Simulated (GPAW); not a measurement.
AlAs (P6_3mc), treated twice.

```xyz
4
Lattice="4.0024 0.0000 0.0000 -2.0012 3.4662 0.0000 0.0000 0.0000 6.5778" Properties=species:S:1:pos:R:3 pbc="T T T"
Al    0.0000    2.3108    0.0045
Al    2.0012    1.1554    3.2934
As    0.0000    2.3108    2.4688
As    2.0012    1.1554    5.7577
```

The cell and positions are those that the Materials Project relaxed with its own functionals (PBE, PBE+U or r2SCAN), kept fixed. This is not the form that AlAs usually takes at ambient conditions.

The first (GPAW, G0W0 on LDA, PAW, 3×3×2 mesh, 194 bands, screening to 96 eV, Godby-Needs plasmon pole) moved the gap on the mesh from 1.66 eV to 2.53 eV.

**Question.** What gap does the second give (GPAW, one-shot Hartree-Fock on LDA, PAW, 3×3×2 mesh, static)?

8.10 eV, that is +5.57 eV from the first. Without screening, exchange opens the gap far too much.

The 3×3×2 mesh is coarse for this cell, which bears on the long-range parts of exchange and screening.

Measured cost of this study's runs, whether or not they are used above (GPAW, AlAs, 4 atoms, cutoff 450 eV), all on 4 MPI ranks of Arm Neoverse N1, shared host:

| run | level | k-mesh | bands | screening cutoff | frequencies | wall time |
| --- | --- | --- | --- | --- | --- | --- |
| SCF | LDA | 6×6×4 | – | – | – | 8.3 s |
| states at fixed density | LDA | 3×3×2 | 429 | – | – | 31 s |
| G0W0 | LDA | 3×3×2 | 194 | 96 eV | plasmon pole | 26 s |
| hybrid levels | Hartree-Fock on LDA | 3×3×2 | – | – | – | 3.7 s |

Each time is that of one step. Some steps read the files of earlier runs, which need not all be listed here.

[Paths, hosts, dates, memory and timing lines, banners, echoed tables and standing remarks are left out of the program output.]

[Logs are printed without paths, hosts, clocks, repeated set-up lines and the standing remarks that a program may print on its own settings, such as how far it seeks lower states.]

[Runs of the session that timed out or met a known fault of the program may be left out.]

[Hosts, paths, dates, database ids (printed as entryN), source tags and the programs' standing remarks are cut or masked in the printed files.]
